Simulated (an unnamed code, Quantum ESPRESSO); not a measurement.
# LiBr (P6_3mc): phonons by linear response, part 2 of 2

Aim: the phonon dispersion of LiBr (P6_3mc), checked by a second program.

Quantum ESPRESSO 7.5; DFT LDA, scalar-relativistic, plane waves, PseudoDojo norm-conserving pseudopotentials.

So far. Step 13 (The LO-TO splitting (0 0 1)): The field moves one mode, from 308 to 390 cm⁻¹; the others stay. Step 14 (Modes along a direction of q (1 1 1)): The field moves 2 modes; the highest of them now lies at 397 cm⁻¹, where the highest that moved away lay at 323. The relaxed cell has a = 4.042, c = 6.480 Å (conventional setting).

### 15. The dispersion under another sum rule (asr all)

The sum rule corrects the force constants themselves, so it can shift branches at any wavevector, low ones most.

matdyn.in

```
 &input
    asr='all',
    flfrc='x.fc',
    flfrq='x.freq',
    flvec='x.modes',
    q_in_band_form=.true.,
    q_in_cryst_coord=.true.,
 /
12
  0.0000000   0.0000000   0.0000000   8  ! GAMMA
  0.5000000   0.0000000   0.0000000   8  ! M
  0.3333333   0.3333333   0.0000000   8  ! K
  0.0000000   0.0000000   0.0000000   8  ! GAMMA
  0.0000000   0.0000000   0.5000000   8  ! A
  0.5000000   0.0000000   0.5000000   8  ! L
  0.3333333   0.3333333   0.5000000   8  ! H
  0.0000000   0.0000000   0.5000000   1  ! A
  0.5000000   0.0000000   0.5000000   8  ! L
  0.5000000   0.0000000   0.0000000   1  ! M
  0.3333333   0.3333333   0.5000000   8  ! H
  0.3333333   0.3333333   0.0000000   1  ! K
```

On the command line:

```
$ matdyn.x -in matdyn.in > matdyn.out
```

This step gave:

| Item | Value |
| --- | --- |
| lowest frequency on the path | -122.5 cm⁻¹ |

At the labelled points the branches move by no more than 102.7 cm⁻¹. The log warns that this rule wants the long-range part of the force constants stored apart (write_lr, read_lr) in a polar crystal, which was not done.

### 16. Cross-check with the unnamed code

A second program on the same cell, potentials, cutoff and meshes tests the implementation of the phonon response, not its convergence. Its field response is summed in its own way. Its k mesh is centred on Γ.

This step: DFT LDA, scalar-relativistic, plane waves, PseudoDojo norm-conserving pseudopotentials (unnamed code).

input.yaml

```yaml
crystal:
  lattice:
    - [4.0424424581, 0.0, 0.0]
    - [-2.0212212291, 3.5008578621, 0.0]
    - [0.0, 0.0, 6.4801984971]
  atoms:
    - { symbol: Li, position: [0.6666666667, 0.3333333333, 0.8777211502] }
    - { symbol: Li, position: [0.3333333333, 0.6666666667, 0.3777211502] }
    - { symbol: Br, position: [0.6666666667, 0.3333333333, 0.4972768498] }
    - { symbol: Br, position: [0.3333333333, 0.6666666667, 0.9972768498] }
kpoints:
  mp_grid: { grid: [6, 6, 4] }
hamiltonian:
  xc: lda
  pseudopotentials: { kind: nc, accuracy: standard }
scf:
  occupations: { method: fixed }
output:
  eigenvalues: true
basis:
  ecutwfc: 897.976
phonons:
  method: dfpt
  dielectric: true
  rigid_motions: translations
  qmesh: [2, 2, 1]
  temperatures: { t_max: 1000, t_step: 50 }
  qpath:
    path:
      - [[0.0, 0.0, 0.0], [0.5, 0.0, 0.0], [0.33333333, 0.33333333, 0.0], [0.0, 0.0, 0.0], [0.0, 0.0, 0.5], [0.5, 0.0, 0.5], [0.33333333, 0.33333333, 0.5], [0.0, 0.0, 0.5]]
      - [[0.5, 0.0, 0.5], [0.5, 0.0, 0.0]]
      - [[0.33333333, 0.33333333, 0.5], [0.33333333, 0.33333333, 0.0]]
    npoints: 12
```

On the command line:

```
$ dft run input.yaml --threads 4 --pin off --max-ram 8192MiB --backend cpu --events-out ev --progress --plain --runs-dir out
```

Wall time 50 s (4 threads); peak memory 1.1 GiB.

Read from the output:

```yaml
sum_rule_residual_before_enforcement: 7.14e-5 eV/Å²
miss_of_the_charge_sum_rule: 9.09e-4 e
estimated_error_of_the_dielectric_tensor: 0.006078
estimated_error_of_the_born_charges: 0.007683 e
lowest_frequency_on_the_path: 0 cm⁻¹
share_of_modes_beyond_3i_cm_minus1_on_the_dense_interpolated_mesh: 0
lowest_optical_zone_centre_mode: 42 cm⁻¹
mean_high_frequency_dielectric_constant: 2.955
largest_born_charge_in_size_third_of_the_trace: 0.9953 e
mean_static_dielectric_constant: 4.606
highest_mode_moved_by_the_lo_to_term: 400.2 cm⁻¹
lowest_mode_on_the_q_mesh_acoustic_ones_at_the_zone_centre_apart: 37.44 cm⁻¹
```

Transverse modes. Infrared lines, with heights relative to the strongest:

```csv
position (cm⁻¹),label,"IR intensity ((D/Å)²/amu), degenerate modes summed, relative"
42,E2,0.0
116,B1,0.0
308,A1,53
320,E2,0.0
323,E1,100
359,B1,0.0
```

### 17. The two compared: QE PseudoDojo and the unnamed code, PseudoDojo

Worked out from the results:

```
root-mean-square difference             : 0.01 cm⁻¹
largest difference                      : 0.03 cm⁻¹
root-mean-square difference on the path : 37.5 cm⁻¹
largest difference on the path          : 170.9 cm⁻¹
```

The two runs side by side. Further quantities:

```csv
quantity,QE PseudoDojo,"unnamed code, PseudoDojo"
mean ε∞,2.961,2.955
"largest Born charge in size (e; the first before, the second after the charge sum rule)",0.998,0.995
```

At the solved wavevectors the largest difference (acoustic modes at Γ apart) is 0.008 % of the highest mode (on the interpolated path 46 %).

### 18. Summary of results

```json
{"space group after relaxation": "P6_3mc", "volume per atom": "22.9 Å³", "gap on the k-mesh": "4.82 eV", "highest optical zone-centre mode (no LO-TO term)": "359.4 cm⁻¹", "lowest optical zone-centre mode": "42.0 cm⁻¹", "highest mode moved by the LO-TO term": "400.3 cm⁻¹", "mean high-frequency dielectric constant": "2.96", "largest Born charge in size (third of the trace)": "0.998 e", "mean static dielectric constant": "4.62", "q mesh": "2×2×1", "lowest mode on the q mesh (acoustic ones at the zone centre apart)": "37.5 cm⁻¹", "imaginary modes on the q mesh": "none", "largest difference from the unnamed code, PseudoDojo": "0.03 cm⁻¹"}
```

In words: LiBr (P6_3mc) is dynamically stable on the 2×2×1 mesh; its spectrum reaches 411 cm⁻¹. At the LDA level the optical modes of LiBr (P6_3mc) at the zone centre (no LO-TO term) run from 42 to 359 cm⁻¹. Along the directions run, the highest mode that the macroscopic field moves lies at 400 cm⁻¹. Lattice motion raises the mean dielectric constant from 2.961 to 4.617. The imaginary part of the path lies between the solved wavevectors, so it may come from the interpolation. The Born charge of Li is 0.996 e against a formal charge of +1, close to the ionic value. Of the 9 optical modes, 4 are Raman active alone, 2 are silent and 3 are both infrared and Raman active. QE PseudoDojo and the unnamed code, PseudoDojo agree to 0.03 cm⁻¹ (0.008 % of the highest mode compared) on all solved modes but the acoustic ones at Γ, without the LO-TO term. Their interpolated bands part by up to 171 cm⁻¹. These are harmonic frequencies at zero temperature: anharmonic shifts and linewidths and thermal expansion are left out. The relaxation ran at 66 Ry, under the 74 Ry recommended for these files; the stress of so short a basis can leave the cell about one per cent too small. The unnamed code warns that the cutoff lies 11 % under the one recommended for these files; agreement at one cutoff is not convergence. The q mesh stands for a supercell only 6.5 Å across, so branches between the solved wavevectors are rough. The structure comes from a database and need not be the phase that is stable at ambient conditions.

[Host names and launcher messages were left out of these logs when they were recorded.]

[Logs are printed without paths, hosts, clocks, repeated set-up lines and the standing remarks that a program may print on its own settings, such as how far it seeks lower states.]

[Hosts, paths, dates, database ids (printed as entryN), source tags and the programs' standing remarks are cut or masked in the printed files.]
